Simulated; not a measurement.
# Bands by layer and vacuum level of bilayer T-MoS2, part 3 of 3

Wanted: the bands by layer, the work function or ionisation potential, and valence spectra of bilayer T-MoS2.

DFT, PBE, plane-wave PAW, default files, scalar-relativistic.

So far, work function, upper face (eV): step 2 (relaxing the atoms) 5.12.

**3. Bands by layer (continued)**

Regions along c: top from 14.4 to 20.7 Å, middle from 10.9 to 13.2 Å. The middle region lies between layers and holds no atom.

States with weight above 0.08 nearest the zero at K of the zone, within the window kept, -7.2 to 3.1 eV (levels that the program groups as degenerate share a row):

| E (eV) | weight, total | weight, top | weight, middle |
| --- | --- | --- | --- |
| -5.53 | 1.00 | 0.13 | 0.14 |
| -4.30 | 2.00 | 0.56 | 0.56 |
| -3.88 | 1.00 | 0.49 | 0.00 |
| -3.88 | 1.00 | 0.49 | 0.00 |
| -3.44 | 2.00 | 0.42 | 0.49 |
| 0.17 | 1.00 | 0.34 | 0.19 |
| 0.46 | 2.00 | 0.84 | 0.14 |
| 0.69 | 1.00 | 0.38 | 0.10 |
| 1.06 | 2.00 | 0.83 | 0.03 |
| 2.99 | 1.00 | 0.37 | 0.15 |

States with weight above 0.08 nearest the zero at Γ of the zone, within the window kept, -7.2 to 3.1 eV (levels that the program groups as degenerate share a row):

| E (eV) | weight, total | weight, top | weight, middle |
| --- | --- | --- | --- |
| -3.71 | 1.00 | 0.29 | 0.23 |
| -3.69 | 2.00 | 0.77 | 0.06 |
| -3.68 | 2.00 | 0.78 | 0.05 |
| -2.40 | 1.00 | 0.36 | 0.14 |
| -1.29 | 1.00 | 0.39 | 0.07 |
| -0.82 | 2.00 | 0.83 | 0.03 |
| -0.81 | 2.00 | 0.85 | 0.02 |
| -0.38 | 1.00 | 0.24 | 0.28 |
| -0.09 | 2.00 | 0.52 | 0.28 |
| 0.02 | 2.00 | 0.52 | 0.24 |

States with weight above 0.08 nearest the zero at M of the zone, within the window kept, -7.2 to 3.1 eV (levels that the program groups as degenerate share a row):

```
E (eV)  weight, total  weight, top  weight, middle
 -2.85           1.00         0.33            0.18
 -2.81           1.00         0.24            0.33
 -2.33           1.00         0.41            0.06
 -2.10           1.00         0.34            0.13
 -1.58           1.00         0.27            0.14
 -1.36           1.00         0.27            0.11
  1.34           1.00         0.48            0.00
  1.34           1.00         0.48            0.00
  1.85           1.00         0.40            0.07
  2.04           1.00         0.41            0.05
```

The largest force component on a free atom is 0.125 eV/Å. The relaxation held a dispersion term that this run leaves out, so the two needn't agree; the term doesn't enter the levels. At the Fermi level the DOS is 2.51 states/eV a cell, and on the broadened curves Mo 4d holds 53 % of the total there.

**4. Maps in the surface zone**

Analysers record intensity over the zone at fixed energy, so the same weights are taken on a square grid of wave vectors.

File input.yaml:

```yaml
crystal:
  lattice:
    - [3.1343202933, 0.0, 0.0]
    - [-1.5671601467, 2.7144009976, 0.0]
    - [0.0, 0.0, 24.172495]
  atoms:
    - { symbol: S, position: [0.0, 0.0, 0.6890122594] }
    - { symbol: Mo, position: [0.3333333333, 0.6666666667, 0.6226055191] }
    - { symbol: S, position: [0.6666666667, 0.3333333333, 0.5561285822] }
    - { symbol: S, position: [0.3333333333, 0.6666666667, 0.4438714178] }
    - { symbol: Mo, position: [0.6666666667, 0.3333333333, 0.3773944809] }
    - { symbol: S, position: [0.0, 0.0, 0.3109877406] }
kpoints:
  mp_grid: { grid: [12, 12, 1] }
scf:
  occupations: { method: fermi_dirac, width: 0.02 }
  n_extra_bands: 8
hamiltonian:
  xc: pbe
  pseudopotentials: { kind: paw }
output:
  forces: true
  write_potential: true
  volumetric_format: []
  eigenstates:
    kpoints:
      - [0.2921424, -0.2590939, 0.0]
      - [0.3806246, -0.303335, 0.0]
      - [0.4691068, -0.3475761, 0.0]
      - [-0.442411, -0.3918172, 0.0]
      - [-0.3539288, -0.4360583, 0.0]
      - [-0.2654466, -0.4802994, 0.0]
      # [... 73 more points ...]
      - [-0.0884822, 0.0442411, 0.0]
      - [0.0, 0.0, 0.0]
    e_range: [-3.0, 1.5]
    unfold:
      supercell_matrix: [[1, 0, 0], [0, 1, 0], [0, 0, 1]]
      layers:
        axis: 3
        edges: [0.144793, 0.405135, 0.452567, 0.547433, 0.594865, 0.855207]
```

Run with:

```console
> dft run input.yaml --threads 2 --pin off --max-ram 4096MiB --backend cpu --events-out ev --progress --plain --runs-dir out
```

Numbers of over 12 decimals in the logs are rounded to 6 here.

The log of the run:

```text
[...]
Crystal: 6 atoms, lattice volume = 205.655 Å³
Basis set: ecut = 420 eV, 4005 PW (Γ), exchange–correlation on 48×48×324 points (8 copies of the dense FFT grid, shifted against one another)
Bands: 34, of which v1, the nominal top of the filled ones, is band 26 counted from 1 (25 counted from 0)
Symmetry: 12 space group operations
[...]
k-points: 19 of 144
[...]
SCF iter   1: F=—  HF=-13523.874799 eV  |F-HF|=—  |Δ(HF+E_count)|=         —  Δρ=3.57e-3  dr2=6.76e-2  ethr=1.77e-3  ⟨swp⟩=10.6  Hψ=3643  notcnv=0
[...]
SCF iter   6: F=-13523.869673 eV  HF=-13523.869673 eV  |F-HF|=1.33e-7  |Δ(HF+E_count)|=   1.40e-6  Δρ=6.09e-6  dr2=6.67e-8  ethr=1.92e-10  ⟨swp⟩=17.5  Hψ=6148  notcnv=0
SCF 1 converged in 6 iterations: F = -13523.869673 eV  dr2 = 6.67e-8
[...]
SCF converged after 6 iterations
Free energy (F): -13523.869673 eV
[...]
Internal energy: -13523.865101 eV  (E = F + TS)
E sigma→0 (E₀):  -13523.867387 eV
Entropy (-TS):   -0.004572 eV (-0.762 meV/atom)
Fermi energy:    3.320717 eV
[...]
--- Forces (eV/Å), atoms counted from 1 ---
  atom   1  S     -0.00000000     0.00000000     0.12469689
  atom   2  Mo     0.00000000     0.00000000     0.09948694
  atom   3  S      0.00000000    -0.00000000     0.00952987
  atom   4  S      0.00000000     0.00000000    -0.00952987
  atom   5  Mo    -0.00000000    -0.00000000    -0.09948694
  atom   6  S      0.00000000    -0.00000000    -0.12469689
  max |Σ_I F_I| component: 1.39e-17 eV/Å
--- Band table (eV; the first three rows and the last of 19) ---
  k-point 0: bands = [... 22 lower, 2.5000, 2.5134, 2.5134, 2.9405, 3.2314, 3.2314, 3.3433, 3.3433, ... 4 higher]
  k-point 1: bands = [... 22 lower, 2.1006, 2.1478, 2.1487, 2.7080, 3.4518, 3.5874, 3.6514, 3.6939, ... 4 higher]
  k-point 2: bands = [... 22 lower, 1.6273, 1.6946, 2.0559, 2.4028, 3.5729, 3.9525, 3.9736, 4.1043, ... 4 higher]
  k-point 18: bands = [... 22 lower, -0.1221, -0.1221, 3.4934, 3.7832, 3.7832, 4.0078, 4.3836, 4.3836, ... 4 higher]
```

Run time: 31 s. Hardware: 2 threads of AMD EPYC 7571, shared host; peak memory 0.64 GiB; 61 s of CPU time.

A(k, E = -0.30 eV), top over kx and ky. Zero: Fermi level; centre [0, 0, 0]; axes [1, 0, 0], [0, 1, 0].

Ten even steps from '0' (0.05 eV⁻¹) to '9' (1.57 eV⁻¹):
```
00016330003361000
13851220002215831
12761220002216721
00016430003461000
00000450005400000
00000020002000000
80000001110000008
16410001210001461
11394112721149311
16410001210001461
80000001110000008
00000020002000000
00000450005400000
00016430003461000
12761220002216721
13851220002215831
00016330003361000
```
Columns: kx (Å⁻¹) from -1.42 to 1.42; rows upwards: ky (Å⁻¹) from -1.42 to 1.42.

A(k, E = -0.80 eV), top over kx and ky. Zero: Fermi level; centre [0, 0, 0]; axes [1, 0, 0], [0, 1, 0].

Ten even steps from '0' (0.07 eV⁻¹) to '9' (3.75 eV⁻¹):
```
00220000000002200
22000010001000022
22000010001000022
00220000000002200
00002011011020000
30000121012100003
02100011111000120
00021011111012000
00002211911220000
00021011111012000
02100011111000120
30000121012100003
00002011011020000
00220000000002200
22000010001000022
22000010001000022
00220000000002200
```
Columns: kx (Å⁻¹) from -1.42 to 1.42; rows upwards: ky (Å⁻¹) from -1.42 to 1.42.

Levels are drawn here with a half width of 0.15 eV, so heights of A(k,E) don't compare between steps with other widths.

In the map at -0.30 eV the intensity peaks 0.89 Å⁻¹ from the map's centre (the map runs past the first zone), and 27 % of the points pass 30 % of that peak; the grid step of 0.18 Å⁻¹ is coarse against sharp contours.

**5. Outcome**

| Item | Value |
| --- | --- |
| work function | 5.12 eV |

What this shows: The Fermi level of bilayer T-MoS2 lies 5.12 eV below the vacuum. At 1486.7 eV the valence spectrum has its highest listed peaks within 13 eV at 1.1 eV (Mo 4d), 3.8 eV (Mo 4d) and 5.5 eV (Mo 4d), and the deeper S 3s line at 13.2 eV is higher still. The shell named is the one with most of the intensity, cross sections included, not always the one with most states there. In the main run, from 1486.7 eV towards hard X-rays the S 3s share grows by 30 points, as its cross section falls more slowly with photon energy than those of the shells it gains on. The run has no spin polarisation and ends without a clear gap; magnetic or distorted states weren't searched for. This polytype is metastable: the H form is the stable one, and the T form distorts to T′ in a doubled cell. Small or evenly spaced maxima in the DOS and spectra can be ripples of the k-mesh.

[Logs are printed without paths, hosts, clocks, repeated set-up lines and the standing remarks that a program may print on its own settings, such as how far it seeks lower states.]

[Hosts, paths, dates, database ids (printed as entryN), source tags and the programs' standing remarks are cut or masked in the printed files.]

[Maps of the electrostatic potential energy from the program leave out the sawtooth potential of an applied field or a dipole correction, so their vacuum need not be flat; work functions include it.]
